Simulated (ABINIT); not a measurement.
# Beyond one shot: CaF2 (Fluorite)

Wanted: G0W0 and self-consistent gaps of CaF2 (Fluorite), with the cost of the cycles.

Main program and level: ABINIT 10.8.3; LDA and many-body steps on it, plane waves.

## 1. The structure

It takes space group Fm-3m (No. 225, cubic). Conventional cell: a = 5.462 Å, b = 5.462 Å, c = 5.462 Å, α = 90.00°, β = 90.00°, γ = 90.00°. Ca has 8 F at 2.37 Å nearest. Nearest to F lie 4 Ca at 2.37 Å. Farther neighbours and most contacts between anions are not listed.

The cell and positions come from the Crystallography Open Database and are kept as given unless a step says otherwise.

## 2. Empty states on the mesh, 4×4×4 mesh, 32 bands

This step: ABINIT 10.8.3; DFT, LDA, plane waves, norm-conserving pseudopotentials.

The sums over transitions need many empty states on a uniform mesh; this step solves for them.

File run.abi:

```
acell 3*1.0 Angstrom
rprim 
  0.000000000000 2.731000000000 2.731000000000
  2.731000000000 0.000000000000 2.731000000000
  2.731000000000 2.731000000000 -0.000000000000
ntypat 2
znucl 20 9
natom 3
typat 1 2 2
xred 
  0.000000000000 0.000000000000 0.000000000000
  0.250000000000 0.250000000000 0.250000000000
  0.750000000000 0.750000000000 0.750000000000
pp_dirpath "pseudos"
pseudos "Ca.upf, F.upf"
ecut 36
ngkpt 4 4 4
nshiftk 1
shiftk 0 0 0
kptopt 1
chksymbreak 0
iscf -2
irdden 1
istwfk *1
nband 32
nbdbuf 4
tolwfr 1e-09
nstep 60
prtvol 0
indata_prefix "in"
outdata_prefix "out"
tmpdata_prefix "tmp"
```

Run with:

```console
$ OMP_NUM_THREADS=1 mpirun -n 4 abinit run.abi > log
```

Numbers of over 12 decimals in the logs are rounded to 6 here.

The log of the run:

```text
.Version 10.8.3 of ABINIT. v10.8.2 released Aug 2026.

 Symmetries : space group Fm -3 m (#225); Bravais cF (face-center cubic)
[... echo of the input left out ...]
== DATASET  1 ==================================================================
-   mpi_nproc: 4, omp_nthreads: 1 (-1 if OMP is not activated)

--- !DatasetInfo
iteration_state: {dtset: 1, }
dimensions: {natom: 3, nkpt: 8, mband: 32, nsppol: 1, nspinor: 1, nspden: 1, mpw: 2874, }
cutoff_energies: {ecut:  36.0, pawecutdg:  -1.0, }
[...]
0.43939    0.43939    0.63485    0.63485    0.63485    0.85000    0.88703    0.88703
   0.95356    0.95356    0.95356    1.02255    1.02255    1.02255    1.24436    1.32130
 prteigrs : prtvol=0 or 1, do not print more k-points.

== END DATASET(S) ==============================================================
================================================================================

 -outvars: echo values of variables after computation  --------
            nband          32
             nkpt           8
          spgroup         225
 [... the other variables as echoed above ...]

 Calculation completed.
```

Elapsed: 8 s, on 4 MPI ranks of Arm Neoverse N1, shared host; peak memory 0.26 GiB.

This step gave:

- gap: 6.948 eV
- k of the valence top: 0.5, 0.5, 0
- k of the conduction bottom: 0, 0, 0
- least direct gap: 7.206 eV
- k points computed: 8
- lowest point of the top converged band, above the valence top: 27.08 eV

On this mesh the gap is 6.948 eV.

The density comes from a self-consistent run that is not shown.

## 3. Screening, 4×4×4 mesh, 28 bands, screening to 87.1 eV

The RPA dielectric matrix is built and inverted for each q.

This step: RPA screening on LDA, plane waves, norm-conserving pseudopotentials.

run.abi, as its differences from that of step 2:

```diff
@@ -21,10 +21,11 @@
 chksymbreak 0
-iscf -2
-irdden 1
 istwfk *1
-nband 32
-nbdbuf 4
-tolwfr 1e-09
-nstep 60
-prtvol 0
+occopt 1
+irdwfk 1
+optdriver 3
+nband 28
+ecuteps 3.2
+inclvkb 2
+awtr 1
+symchi 1
 indata_prefix "in"
```

The log of the run:

```text
.Version 10.8.3 of ABINIT. v10.8.2 released Aug 2026.

 Symmetries : space group Fm -3 m (#225); Bravais cF (face-center cubic)
[... echo of the input left out ...]
== DATASET  1 ==================================================================
-   mpi_nproc: 4, omp_nthreads: 1 (-1 if OMP is not activated)

--- !DatasetInfo
iteration_state: {dtset: 1, }
dimensions: {natom: 3, nkpt: 8, mband: 28, nsppol: 1, nspinor: 1, nspden: 1, mpw: 2874, }
cutoff_energies: {ecut:  36.0, pawecutdg:  -1.0, }
electrons: {nelect:   2.40000000E+01, charge:   0.00000000E+00, occopt:   1.00000000E+00, tsmear:   1.00000000E-02, }

 SCREENING: Calculation of the susceptibility and dielectric matrices

 Based on a program developped by R.W. Godby, V. Olevano, G. Onida, and L. Reining.
 Incorporated in ABINIT by V. Olevano, G.-M. Rignanese, and M. Torrent.
.Using double precision arithmetic ; gwpc =  8

[... cell and pseudopotentials left out ...]
--------------------------------------------------------------------------------

 ==== K-mesh for the wavefunctions ====
 Number of points in the irreducible wedge :     8
[... list of points left out ...]
 Together with 48 symmetry operations and time-reversal symmetry
 yields    64 points in the full Brillouin Zone.

 ==== Q-mesh for the screening function ====
 Number of points in the irreducible wedge :     8
[... list of points left out ...]
 Together with 48 symmetry operations and time-reversal symmetry
 yields    64 points in the full Brillouin Zone.

 setmesh: FFT mesh size selected  =    25x   25x   25
          total number of points  =        15625

 vcoul_init : cutoff-mode = AUXILIARY_FUNCTION
 q-points for optical limit:   1
     1)      0.000010    0.000020    0.000030

- screening: taking advantage of time-reversal symmetry
- Maximum band index for partially occupied states nbvw = 12
- Remaining bands to be divided among processors   nbcw = 16
- Number of bands treated by each node ~4

 Number of electrons calculated from density =   24.0000; Expected =   24.0000
 average of density, n =  0.087301
 r_s =    1.3984
 omega_plasma =   28.5013 [eV]

 calculating chi0 at frequencies [eV] :
  1    0.000000E+00    0.000000E+00
  2    0.000000E+00    2.850135E+01

--------------------------------------------------------------------------------
  q-point number  1        q = ( 0.000000, 0.000000, 0.000000) [r.l.u.]
--------------------------------------------------------------------------------
[... chi0 elements left out ...]
 For q-point:  0.000010 0.000020 0.000030
  dielectric constant =   2.2026
  dielectric constant without local fields =   2.3336

  Average fulfillment of the sum rule on Im[epsilon] for q-point    1 :     22.33  [%]
[... wings left out ...]
  q-point number  2        q = ( 0.250000, 0.000000, 0.000000) [r.l.u.]
--------------------------------------------------------------------------------
[... chi0 elements left out ...]
  Average fulfillment of the sum rule on Im[epsilon] for q-point    2 :     40.54  [%]

 [... 6 further q-points ...]
```

The job ended after 8.2 s (4 MPI ranks; peak memory 0.46 GiB).

This step gave:

```
ε∞ with local fields, on this mesh, along the program's q direction : 2.203
the same without local fields                                       : 2.334
plasma frequency                                                    : 28.50 eV
plane waves in the screening matrix                                 : 65
```

Local fields lower ε∞ by 6 %. On a Γ-centred mesh this coarse the value itself is usually too large, while a short band sum pulls it down.

## 4. G0W0

The self-energy is evaluated for the states that the input lists, and the levels follow from it, in one-shot runs by the linearised quasiparticle equation.

This step: G0W0 on LDA, plane waves, norm-conserving pseudopotentials.

run.abi, as its differences from that of step 3:

```diff
@@ -24,8 +24,17 @@
 irdwfk 1
-optdriver 3
+optdriver 4
 nband 28
+gwcalctyp 0
+ecutsigx 36
+symsigma 1
+nkptgw 2
+kptgw 
+  0.5000000000 0.5000000000 0.0000000000
+  0.0000000000 0.0000000000 0.0000000000
+bdgw 
+  10 14
+  10 15
 ecuteps 3.2
-inclvkb 2
-awtr 1
-symchi 1
+irdscr 1
+ppmodel 1
 indata_prefix "in"
```

The log of the run:

```text
.Version 10.8.3 of ABINIT. v10.8.2 released Aug 2026.

 Symmetries : space group Fm -3 m (#225); Bravais cF (face-center cubic)
[... echo of the input left out ...]
== DATASET  1 ==================================================================
-   mpi_nproc: 4, omp_nthreads: 1 (-1 if OMP is not activated)

--- !DatasetInfo
iteration_state: {dtset: 1, }
dimensions: {natom: 3, nkpt: 8, mband: 28, nsppol: 1, nspinor: 1, nspden: 1, mpw: 2874, }
cutoff_energies: {ecut:  36.0, pawecutdg:  -1.0, }
electrons: {nelect:   2.40000000E+01, charge:   0.00000000E+00, occopt:   1.00000000E+00, tsmear:   1.00000000E-02, }

 SIGMA: Calculation of the GW corrections

 Based on a program developped by R.W. Godby, V. Olevano, G. Onida, and L. Reining.
 Incorporated in ABINIT by V. Olevano, G.-M. Rignanese, and M. Torrent.
.Using double precision arithmetic ; gwpc =  8

[... cell and pseudopotentials left out ...]
--------------------------------------------------------------------------------

 ==== K-mesh for the wavefunctions ====
 Number of points in the irreducible wedge :     8
[... list of points left out ...]
 Together with 48 symmetry operations and time-reversal symmetry
 yields    64 points in the full Brillouin Zone.

 ==== Q-mesh for screening function ====
 Number of points in the irreducible wedge :     8
[... list of points left out ...]
 Together with 48 symmetry operations and time-reversal symmetry
 yields    64 points in the full Brillouin Zone.

 vcoul_init : cutoff-mode = AUXILIARY_FUNCTION
 q-points for optical limit:   1
     1)      0.000010    0.000020    0.000030
 setmesh: FFT mesh size selected  =    40x   40x   40
          total number of points  =        64000

 Number of electrons calculated from density =   24.0000; Expected =   24.0000
 average of density, n =  0.087301
 r_s =    1.3984
 omega_plasma =   28.5013 [eV]

 === KS Band Gaps ===
  >>>> For spin  1
   Minimum direct gap =   7.2058 [eV], located at k-point      :   0.0000  0.0000  0.0000
   Fundamental gap    =   6.9483 [eV], Top of valence bands at :   0.5000  0.5000  0.0000
                                       Bottom of conduction at :   0.0000  0.0000  0.0000
 SIGMA fundamental parameters:
 PLASMON POLE MODEL  1
 number of plane-waves for SigmaX                 2741
 number of plane-waves for SigmaC and W             65
 number of plane-waves for wavefunctions          2741
 number of bands                                    28
 number of independent spin polarizations            1
 number of spinorial components                      1
 number of k-points in IBZ                           8
 number of q-points in IBZ                           8
 number of symmetry operations                      48
 number of k-points in BZ                           64
 number of q-points in BZ                           64
 number of frequencies for dSigma/dE                 9
 frequency step for dSigma/dE [eV]                0.25
 number of omega for Sigma on real axis              0
 max omega for Sigma on real axis  [eV]           0.00
 zcut for avoiding poles [eV]                     0.10

 EPSILON^-1 parameters (SCR file):
 dimension of the eps^-1 matrix on file             65
 dimension of the eps^-1 matrix used                65
 number of plane-waves for wavefunctions          2741
 number of bands                                    28
 number of q-points in IBZ                           8
 number of frequencies                               2
 number of real frequencies                          1
 number of imag frequencies                          1

 matrix elements of self-energy operator (all in [eV])

 Perturbative Calculation

--- !SelfEnergy_ee
iteration_state: {dtset: 1, }
kpoint     : [   0.500,    0.500,    0.000, ]
spin       : 1
KS_gap     :    7.900
QP_gap     :   13.127
Delta_QP_KS:    5.227
data: !SigmaeeData |
     Band     E0 <VxcDFT>   SigX SigC(E0)      Z dSigC/dE  Sig(E)    E-E0       E
       10   0.379 -22.250 -29.925   5.171   0.806  -0.240 -24.269  -2.019  -1.640
       11   0.379 -22.250 -29.925   5.171   0.806  -0.240 -24.269  -2.019  -1.640
       12   0.748 -22.832 -30.578   5.230   0.807  -0.239 -24.862  -2.030  -1.282
       13   8.648 -13.450  -7.309  -2.501   0.878  -0.138 -10.253   3.197  11.845
       14  10.204 -15.967  -8.353  -2.796   0.877  -0.140 -11.740   4.227  14.431

--- !SelfEnergy_ee
iteration_state: {dtset: 1, }
kpoint     : [   0.000,    0.000,    0.000, ]
spin       : 1
KS_gap     :    7.206
QP_gap     :   11.317
Delta_QP_KS:    4.111
data: !SigmaeeData |
     Band     E0 <VxcDFT>   SigX SigC(E0)      Z dSigC/dE  Sig(E)    E-E0       E
       10   0.490 -22.410 -30.152   5.185   0.807  -0.239 -24.474  -2.064  -1.573
       11   0.490 -22.410 -30.152   5.185   0.807  -0.239 -24.474  -2.064  -1.573
       12   0.490 -22.410 -30.152   5.185   0.807  -0.239 -24.474  -2.064  -1.573
       13   7.696 -10.137  -5.238  -2.605   0.892  -0.120  -8.089   2.047   9.744
       14   9.815 -14.791  -7.132  -2.909   0.878  -0.139 -10.621   4.171  13.985
       15   9.815 -14.791  -7.132  -2.909   0.878  -0.139 -10.621   4.171  13.985

== END DATASET(S) ==============================================================
================================================================================

 -outvars: echo values of variables after computation  --------
           etotal      0.0000000000E+00
            nband          28
             nkpt           8
          spgroup         225
 [... the other variables as echoed above ...]

 Calculation completed.
```

The job ended after 4.6 s (4 MPI ranks; peak memory 0.48 GiB).

This step gave:

* G0W0 gap on the points computed: 11.03 eV
* starting gap on the mesh: 6.948 eV
* k of the valence top: 0.5, 0.5, 0
* k of the conduction bottom: 0, 0, 0
* Z at the valence top: 0.807
* Z at the conduction bottom: 0.892
* least direct G0W0 gap on the computed points: 11.32 eV

The gap on the mesh goes from 6.95 eV to 11.03 eV, a correction of +4.08 eV.

## 5. Self-consistent COHSEX, cycle 1

This step: self-consistent COHSEX on LDA, plane waves, norm-conserving pseudopotentials.

run.abi, as its differences from that of step 4:

```diff
@@ -26,15 +26,26 @@
 nband 28
-gwcalctyp 0
+gwcalctyp 27
 ecutsigx 36
-symsigma 1
-nkptgw 2
+symsigma 0
+nkptgw 8
 kptgw 
+  0.0000000000 0.0000000000 0.0000000000
+  0.2500000000 0.0000000000 0.0000000000
+  0.5000000000 0.0000000000 0.0000000000
+  0.2500000000 0.2500000000 0.0000000000
+  0.5000000000 0.2500000000 0.0000000000
+  -0.2500000000 0.2500000000 0.0000000000
   0.5000000000 0.5000000000 0.0000000000
-  0.0000000000 0.0000000000 0.0000000000
+  -0.2500000000 0.5000000000 0.2500000000
 bdgw 
-  10 14
-  10 15
+  7 18
+  7 18
+  7 18
+  7 18
+  7 18
+  7 18
+  7 18
+  7 18
 ecuteps 3.2
 irdscr 1
-ppmodel 1
 indata_prefix "in"
```

The log of the run:

```text
.Version 10.8.3 of ABINIT. v10.8.2 released Aug 2026.

 Symmetries : space group Fm -3 m (#225); Bravais cF (face-center cubic)
[... echo of the input left out ...]
== DATASET  1 ==================================================================
-   mpi_nproc: 4, omp_nthreads: 1 (-1 if OMP is not activated)

--- !DatasetInfo
iteration_state: {dtset: 1, }
dimensions: {natom: 3, nkpt: 8, mband: 28, nsppol: 1, nspinor: 1, nspden: 1, mpw: 2874, }
cutoff_energies: {ecut:  36.0, pawecutdg:  -1.0, }
electrons: {nelect:   2.40000000E+01, charge:   0.00000000E+00, occopt:   1.00000000E+00, tsmear:   1.00000000E-02, }

 SIGMA: Calculation of the GW corrections

 Based on a program developped by R.W. Godby, V. Olevano, G. Onida, and L. Reining.
 Incorporated in ABINIT by V. Olevano, G.-M. Rignanese, and M. Torrent.
.Using double precision arithmetic ; gwpc =  8

[... cell and pseudopotentials left out ...]
--------------------------------------------------------------------------------

 ==== K-mesh for the wavefunctions ====
 Number of points in the irreducible wedge :     8
[... list of points left out ...]
 Together with 48 symmetry operations and time-reversal symmetry
 yields    64 points in the full Brillouin Zone.

 ==== Q-mesh for screening function ====
 Number of points in the irreducible wedge :     8
[... list of points left out ...]
 Together with 48 symmetry operations and time-reversal symmetry
 yields    64 points in the full Brillouin Zone.

 vcoul_init : cutoff-mode = AUXILIARY_FUNCTION
 q-points for optical limit:   1
     1)      0.000010    0.000020    0.000030
 setmesh: FFT mesh size selected  =    40x   40x   40
          total number of points  =        64000

 Number of electrons calculated from density =   24.0000; Expected =   24.0000
[...]
spin       : 1
KS_gap     :    7.900
QP_gap     :   13.840
Delta_QP_KS:    5.940
data: !SigmaeeData |
     Band     E_DFT   <VxcDFT>   E(N-1)  <Hhartree>   SigX  SigC[E(N-1)]    Z     dSigC/dE  Sig[E(N)]  DeltaE  E(N)_pert E(N)_diago
[...]
--- !SelfEnergy_ee
iteration_state: {dtset: 1, }
kpoint     : [  -0.250,    0.500,    0.250, ]
spin       : 1
KS_gap     :    8.325
QP_gap     :   14.361
Delta_QP_KS:    6.037
data: !SigmaeeData |
     Band     E_DFT   <VxcDFT>   E(N-1)  <Hhartree>   SigX  SigC[E(N-1)]    Z     dSigC/dE  Sig[E(N)]  DeltaE  E(N)_pert E(N)_diago
[...]
17    11.621   -17.685    11.621    29.307    -9.362    -4.672     1.000     0.000   -14.034     3.652    15.273    15.282
       18    14.951   -12.939    14.951    27.891    -5.775    -4.288     1.000     0.000   -10.063     2.876    17.828    17.980

 New Fermi energy :        1.159089E-01 Ha ,    3.154041E+00 eV

 === QP Band Gaps ===
  >>>> For spin  1
   Minimum direct gap =  12.2509 [eV], located at k-point      :   0.0000  0.0000  0.0000
   Fundamental gap    =  11.9427 [eV], Top of valence bands at :   0.5000  0.5000  0.0000
                                       Bottom of conduction at :   0.0000  0.0000  0.0000

 writing QP data on file : out_QPS

 Convergence of QP corrections
 >>>>> For spin  1 <<<<<
.  kptgw no:  1; Maximum DeltaE = (   0.000   0.000) for band index:  1
.  kptgw no:  2; Maximum DeltaE = (   3.077   0.000) for band index:  2
.  kptgw no:  3; Maximum DeltaE = (   3.087   0.000) for band index:  3
[...]
.  kptgw no:  7; Maximum DeltaE = (   2.403   0.000) for band index:  1
.  kptgw no:  8; Maximum DeltaE = (   2.374   0.000) for band index:  1

== END DATASET(S) ==============================================================
================================================================================

 -outvars: echo values of variables after computation  --------
           etotal      0.0000000000E+00
            nband          28
             nkpt           8
          spgroup         225
 [... the other variables as echoed above ...]

 Calculation completed.
```

Elapsed: 58 s, on 4 MPI ranks; peak memory 0.89 GiB.

Numbers from this step:

| Quantity | Value |
| --- | --- |
| quasiparticle gap on the mesh | 11.94 eV |
| gap of the density functional on the mesh | 6.948 eV |
| k of the valence top | 0.5, 0.5, 0 |
| k of the conduction bottom | 0, 0, 0 |
| Z at the valence top | 1 |
| Z at the conduction bottom | 1 |
| least direct quasiparticle gap on the computed points | 12.25 eV |

Against G0W0 in ABINIT (4×4×4 mesh, 28 bands, screening to 87.1 eV, Godby-Needs plasmon pole), the gap moves by +0.916 eV.

[end of part 1 of 3]

[Paths, hosts, dates, memory and timing lines, banners, echoed tables and standing remarks are left out of the program output.]

[Logs are printed without paths, hosts, clocks, repeated set-up lines and the standing remarks that a program may print on its own settings, such as how far it seeks lower states.]

[Runs of the session that timed out or met a known fault of the program may be left out.]

[Hosts, paths, dates, database ids (printed as entryN), source tags and the programs' standing remarks are cut or masked in the printed files.]

[G0W0 gaps are taken among the corrected bands and points alone; a level outside them can change the order at an edge.]

[Where the unnamed code stands beside ABINIT at settings called matched, ABINIT's density can come from a denser mesh and the files from another edition; pairs whose starting gaps differed by over 0.03 eV were left out, so agreement reads better than it is.]
